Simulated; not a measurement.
# Charge state 0 of Li_i (6-fold void) in LiLaO2 (P2_1/c), part 2 of 2

One charge state (0) of a self-interstitial in LiLaO2 (P2_1/c), run in a cell of 64 host atoms with 1 Li put in.

Plane-wave PAW DFT, PBEsol; relaxation and single points of a defect supercell.

So far: Starting point; Geometry, PBEsol.

### Step 2. Geometry, PBEsol (continued)

Level of this step: plane-wave PAW DFT, PBEsol; relaxation of all atoms of a defect supercell.

Step by step (22 of 23):

| step | energy less that of the first step (eV) | largest force component (eV/Å) |
| --- | --- | --- |
| 1 | 0.0000 | 5.8148 |
| 2 | -2.0530 | 1.8917 |
| 3 | -2.8060 | 0.7302 |
| 4 | -3.2445 | 0.3992 |
| 5 | -3.4276 | 0.3374 |
| 6 | -3.5740 | 0.4321 |
| 7 | -3.7175 | 0.4555 |
| 8 | -3.8579 | 0.3466 |
| 9 | -3.9593 | 0.2678 |
| 10 | -4.0658 | 0.3491 |
| 11 | -4.1846 | 0.4324 |
| 13 | -4.4967 | 0.3666 |
| 14 | -4.6257 | 0.2415 |
| 15 | -4.6256 | 0.3932 |
| 16 | -4.6257 | 0.2401 |
| 17 | -4.6256 | 0.3924 |
| 18 | -4.6640 | 0.1239 |
| 19 | -4.6669 | 0.1183 |
| 20 | -4.6762 | 0.0369 |
| 21 | -4.6769 | 0.0263 |
| 22 | -4.6741 | 0.0517 |
| 23 | -4.6777 | 0.0087 |

Relaxation steps 15, 17, 22 were tried and not accepted.

The atoms that moved most (Å, from the sites as typed, ahead of the random displacement, the mean shift of all atoms taken out):

| atom | dx | dy | dz | length |
| --- | --- | --- | --- | --- |
| Li65 | -0.882 | 1.640 | 0.064 | 1.863 |
| Li12 | -0.614 | 0.320 | 1.222 | 1.405 |
| Li2 | 0.178 | 0.012 | 0.497 | 0.528 |
| Li6 | 0.101 | -0.060 | 0.343 | 0.363 |
| O60 | 0.139 | 0.047 | -0.210 | 0.256 |
| La28 | -0.141 | -0.073 | -0.142 | 0.214 |
| La20 | 0.067 | -0.175 | 0.011 | 0.188 |
| O42 | 0.042 | -0.163 | -0.077 | 0.185 |

The largest force component ends at 0.0087 eV/Å, within the tolerance of 0.02 eV/Å. The energy fell by 4.68 eV, counted from the randomly displaced start.

Neighbours of Li65 at the end:

| atom | distance (Å) |
| --- | --- |
| O57 | 1.931 |
| O40 | 1.992 |
| O56 | 1.999 |
| O52 | 2.067 |
| Li12 | 2.179 |
| Li1 | 2.556 |
| Li7 | 2.605 |
| La17 | 2.906 |

### Step 3. Single point

The relaxed structure is kept and the sampling changed to a 2×2×2 shifted mesh. This run also reports how far each state near the gap is spread, and the spin density at the nuclei.

The sampling is now a 2×2×2 shifted mesh.

Contents of q0_M1.point/input.yaml:

```yaml
crystal:
  checkpoint: "../q0_M1.relax.run"
  host: checkpoint
basis:
  ecutwfc: 420
  xc_grid: 2
hamiltonian:
  xc: pbesol
kpoints:
  mp_grid: { grid: [2, 2, 2], shift: [0.5, 0.5, 0.5] }
magnetization:
  spin_polarized: true
  initial_magnetization: 1
  spin_locking: { lock_magnetization: hard }
scf:
  occupations: { method: fermi_dirac, width: 0.01 }
  max_iter: 100
output:
  forces: true
  eigenvalues: true
  charged_corrections:
    epsilon: [4.5, 4.58, 4.51]
    static_epsilon: [[20.94, 0.0, 1.74], [0.0, 19.87, 0.0], [1.74, 0.0, 23.55]]
    defect_position: [0.441262, 0.633824, 0.55312]
  eigenstates: { localisation: true }
  populations: true
  efg: {}
checkpoint:
  read: "../q0_M1.relax.run"
  write: "../q0_M1.point.run"
  compress: false
  write_wavefunctions: false
  write_every: 100000
```

Run with:

```console
> dft run input.yaml --threads 4 --pin off --max-ram 7536MiB --backend cpu --events-out ev --progress --plain --runs-dir out
```

Numbers of over 12 decimals in the logs are rounded to 6 here.

Output:

```text
[...]
crystal.checkpoint: the structure is that of <dir>, a `relax` run, at its step 23: its result, under pbesol at a charge of 0 e; 65 atoms read, 0 with a starting moment; crystal.structure_sha256 for this input is
La: projections on atomic orbitals take those of the free atom [Kr 4d10] 4f0 5s2 5p6 5d1 6s2, of charge +0.00 (hamiltonian.pseudopotentials.projection_atoms); the dataset's partial waves leave at most 1.9e-5 of an orbital's norm unspanned inside its sphere
La: output.efg is read without spin–orbit coupling, which moves field gradients at and beside such atoms by some per cent and up to a factor of two; PAW files take it under magnetization.noncollinear and magnetization.spin_orbit
[...]
Crystal: 65 atoms, lattice volume = 819.245 Å³
Basis set: ecut = 420 eV, 16015 PW (Γ), exchange–correlation on 150×128×150 points (8 copies of the dense FFT grid, shifted against one another)
Bands: 275, of which v1, the nominal top of the filled ones, is band 210 counted from 1 (209 counted from 0)
Symmetry: 1 space group operations
[...]
k-points: 4 of 8 (time reversal used)
[...]
Stability of the state it starts from, as read at its close in the collinear treatment: not read negative (Ritz values of 1 − χ₀K, real part plus size of imaginary part, from 1.1 to 1.3, by its mixing steps under no symmetry); [...]
Starting moments: Σ|m| = 1 μB on 65 of 65 sites; this step starts from the density that it was given
[...]
iter 1 solved again at ethr=2.25e-6 eV; its pass at ethr=3.10e-3 eV (dr2=9.41e-3 eV) is discarded
[...]
SCF iter   8: F=-120078.299095 eV  HF=-120078.299095 eV  |F-HF|=2.90e-9  |Δ(HF+E_count)|=   8.09e-9  Δρ=4.67e-7 (↑3.72e-7 ↓4.67e-7)  dr2=6.56e-9  dr2_m=3.74e-10  M=1.000 μB ∫|m|=1.060 μB  ethr=2.39e-11  ⟨swp⟩=11.4  Hψ=9501  notcnv=0
SCF 1 converged in 8 iterations: F = -120078.299095 eV  dr2 = 6.56e-9
[...]
SCF converged after 8 iterations
[...]
Magnetization: 1.0000 μB (210.0000 up, 209.0000 down)
Absolute magnetization: 1.0661 μB (∫|ρ↑−ρ↓|, with the PAW one-centre terms)
[...]
Per-site moments (μB) at R_I (Å): [(0.000151605, 0.774546), (0.000103417, 0.817652), (0.000666909, 0.787126), [... 62 left out ...]
Free energy (F): -120078.299095 eV
[...]
Internal energy: -120078.299095 eV  (E = F + TS)
E sigma→0 (E₀):  -120078.299095 eV
Entropy (-TS):   -0.000000 eV (-0.000 meV/atom)
Fermi energy:    12.420292 (↑ 12.442571, ↓ 10.636454) eV
[...]
--- Forces (eV/Å), atoms counted from 1 ---
  atom   1  Li    -0.00372828    -0.00368911    -0.00442470
  atom   2  Li     0.00049997    -0.00002222     0.00207563
  [... 14 atoms left out ...]
  atom  17  La     0.00937834    -0.00345923    -0.00097636
  [... 9 atoms left out ...]
  atom  27  La     0.01063863     0.04890062    -0.00338386
  [... 2 atoms left out ...]
  atom  30  La     0.02339016     0.00186278    -0.05749218
  [... 9 atoms left out ...]
  atom  40  O     -0.01136926    -0.01020523    -0.01263218
  [... 5 atoms left out ...]
  atom  46  O     -0.00006157     0.00221459     0.02111874
  [... 5 atoms left out ...]
  atom  52  O      0.00139783    -0.02849329     0.01688197
  [... 4 atoms left out ...]
  atom  57  O     -0.00332057     0.00013791     0.00200208
  [... 3 atoms left out ...]
  atom  61  O     -0.01552711     0.00366898     0.01069790
  [... 3 atoms left out ...]
  atom  65  Li     0.00390700     0.00651926    -0.00259979
  max |Σ_I F_I| component: 4.04e-6 eV/Å
--- PAW observables at the nuclei: V_zz in 10²¹ V/m², potentials from the cell's mean, atoms counted from 1 ---
  atom   1  Li V_zz =    +0.068759   η = 0.5956   by run symmetry: allowed
            electrostatic potential = -174.407329 V   contact ρ = 93.146082 e/Å³   contact ρ_s (e/Å³): all electrons +0.001172, valence +0.001177
  [... 30 lines on atoms farther from the defect left out ...]
  atom  17  La V_zz =    -9.472181   η = 0.7774   by run symmetry: allowed
[...]
atom  27  La V_zz =   -11.578124   η = 0.6842   by run symmetry: allowed
[...]
atom  30  La V_zz =    +5.796009   η = 0.9989   by run symmetry: allowed
[...]
atom  40  O  V_zz =    -0.944298   η = 0.8596   by run symmetry: allowed
[...]
atom  46  O  V_zz =    -1.224380   η = 0.4092   by run symmetry: allowed
[...]
atom  52  O  V_zz =    +1.934575   η = 0.4047   by run symmetry: allowed
[...]
atom  57  O  V_zz =    +1.739900   η = 0.4434   by run symmetry: allowed
[...]
atom  61  O  V_zz =    +1.709383   η = 0.2586   by run symmetry: allowed
[...]
atom  65  Li V_zz =    +0.151357   η = 0.7087   by run symmetry: allowed
[...]
--- Band table (eV; the first three rows and the last of 8) ---
[...]
[... further k-points left out ...]
--- Löwdin populations: 65 sites ---
  site symbol       q [e]    m [muB]
     0     Li      2.2572     0.0002
     1     Li      2.2602     0.0003
  [... 14 atoms left out ...]
    16     La     10.2568     0.0050
  [... 9 atoms left out ...]
    26     La     10.2430     0.0532
  [... 2 atoms left out ...]
    29     La     10.2931     0.2013
  [... 9 atoms left out ...]
    39      O      6.6758     0.0004
  [... 5 atoms left out ...]
    45      O      6.6718     0.0013
  [... 5 atoms left out ...]
    51      O      6.7873    -0.0014
  [... 4 atoms left out ...]
    56      O      6.8155     0.0014
  [... 3 atoms left out ...]
    60      O      6.7371     0.0038
  [... 3 atoms left out ...]
    64     Li      2.2586     0.0010
  spilling = 0.004662 (of n_electrons = 419.000000)
```

Run time: 2.8 min. Hardware: 4 threads of Arm Neoverse V2, shared host; peak memory 4.8 GiB; 11 min of CPU time.

The column dr2 measures how far the density is from self-consistency, as an energy; F and HF (Harris–Foulkes) agree once it is small.

Under PBEsol at a 2×2×2 shifted mesh the largest force component on this structure is 0.06 eV/Å.

From eigenstates.tsv, first k-point; energies on the run's zero. The participation number counts the atoms that a state is spread over, of 65; bands count from 0.

| spin | band | energy (eV) | occupation | participation | largest share on | share |
| --- | --- | --- | --- | --- | --- | --- |
| down | 203 | 8.393 | 1.00 | 32.3 | O34 | 0.07 |
| down | 204 | 8.441 | 1.00 | 29.7 | O33 | 0.06 |
| down | 205 | 8.464 | 1.00 | 30.5 | O62 | 0.07 |
| down | 206 | 8.494 | 1.00 | 29.7 | O58 | 0.08 |
| down | 207 | 8.570 | 1.00 | 28.8 | O63 | 0.06 |
| down | 208 | 8.614 | 1.00 | 29.8 | O46 | 0.06 |
| down | 209 | 12.700 | 0.00 | 39.7 | La20 | 0.05 |
| down | 210 | 12.762 | 0.00 | 41.7 | La23 | 0.05 |
| down | 211 | 12.786 | 0.00 | 38.0 | La29 | 0.06 |
| down | 212 | 12.850 | 0.00 | 40.5 | La17 | 0.05 |
| down | 213 | 12.935 | 0.00 | 34.9 | La20 | 0.07 |
| up | 204 | 8.437 | 1.00 | 29.7 | O33 | 0.06 |
| up | 205 | 8.460 | 1.00 | 30.2 | O62 | 0.07 |
| up | 206 | 8.488 | 1.00 | 29.9 | O58 | 0.08 |
| up | 207 | 8.565 | 1.00 | 29.0 | O52 | 0.06 |
| up | 208 | 8.611 | 1.00 | 29.7 | O46 | 0.06 |
| up | 209 | 12.295 | 1.00 | 12.8 | La20 | 0.16 |
| up | 210 | 12.706 | 0.00 | 39.1 | La22 | 0.06 |
| up | 211 | 12.733 | 0.00 | 41.2 | La23 | 0.06 |
| up | 212 | 12.802 | 0.00 | 37.1 | La26 | 0.07 |
| up | 213 | 12.868 | 0.00 | 35.8 | La21 | 0.08 |
| up | 214 | 12.926 | 0.00 | 34.3 | La19 | 0.07 |

Under PBEsol at the first k-point of a 2×2×2 shifted mesh, the highest filled state is spin up, spread over 13 of 65 atoms, and the lowest empty one, 0.41 eV above it, is spin down, spread over 40 of 65 atoms.

Valence electrons by atom (Löwdin), nearest atoms first, with the excess over far atoms of the same element, which can also hold differences between inequivalent host sites (the log counts sites from 0):

| atom | distance from the centre (Å) | electrons | excess |
| --- | --- | --- | --- |
| Li65 | 1.86 | 2.259 | 0.001 |
| O52 | 1.97 | 6.787 | 0.088 |
| La30 | 2.07 | 10.293 | 0.031 |
| O61 | 2.08 | 6.737 | 0.038 |
| La17 | 2.10 | 10.257 | -0.005 |
| O46 | 2.18 | 6.672 | -0.027 |
| O40 | 2.50 | 6.676 | -0.023 |
| Li1 | 2.52 | 2.257 | 0.000 |

The largest moments in the atoms' spheres: La20 0.06, La30 0.05, La23 0.05, La27 0.02, O64 0.01, Li8 0.01 μB.

Isotropic hyperfine couplings from the contact spin densities (Fermi contact term with core polarisation, no dipolar part), the largest:

| atom | isotope | distance from the centre (Å) | contact spin density (e/Å³) | A (MHz) |
| --- | --- | --- | --- | --- |
| La20 | 139La | 3.90 | 0.394 | 37.1 |
| La30 | 139La | 2.07 | 0.226 | 21.3 |
| Li8 | 7Li | 4.98 | 0.0541 | 13.9 |
| La27 | 139La | 3.03 | -0.108 | -10.1 |
| O64 | 17O | 5.10 | 0.0887 | -8.0 |
| La24 | 139La | 4.72 | -0.0461 | -4.3 |
| O37 | 17O | 6.01 | 0.0352 | -3.2 |
| La31 | 139La | 5.27 | -0.0332 | -3.1 |
| La18 | 139La | 5.47 | -0.0313 | -3.0 |
| O35 | 17O | 3.23 | -0.0284 | 2.6 |

### Step 4. Summary of results

| Property | Result |
| --- | --- |
| charge | 0 |
| total moment | 1.00 μB, locked in the input |
| energy gained in the first finished relaxation of this state as set up | 4.68 eV, from the start as set up |
| largest displacement from the places given at the start | 1.86 Å |
| neighbours of Li65 | O 1.93, O 1.99, O 2.00, O 2.07, Li 2.18, Li 2.56, Li 2.61 Å |
| highest filled state at the first k-point | spin up, spread over 13 of 65 atoms |
| lowest empty state at the first k-point | 0.41 eV above it, spin down, spread over 40 of 65 atoms |
| largest contact hyperfine coupling | 37 MHz (139La, La20) |

In words: At charge 0 the cell relaxes by 4.68 eV from its start (a figure that depends in part on that start) in its first finished relaxation; after the last one (PBEsol) atoms stand up to 1.86 Å from the places given at the start; at the first k-point the highest filled state is spread over 13 of 65 atoms and the lowest empty one lies 0.41 eV above it. The energy fell by 4.678 eV from the randomly displaced start; against the sites as typed, Li65 ends farthest off, by 1.86 Å, once the mean shift is taken out. Li65 ends 1.86 Å from where it was put, so the defect's name tells the start alone. Limits: PBEsol makes the gap too small and tends to spread out bound carriers; spin–orbit coupling, which can matter with heavy atoms, is left out.

[Logs are printed without paths, hosts, clocks, repeated set-up lines and the standing remarks that a program may print on its own settings, such as how far it seeks lower states.]

[Hosts, paths, dates, database ids (printed as entryN), source tags and the programs' standing remarks are cut or masked in the printed files.]

[A defect's name tells the site on which it was built; relaxed atoms can leave that site.]

[For some hosts the program warned that the k-mesh of the response run may be too coarse for force constants and the static dielectric constant; such warnings are not shown here.]
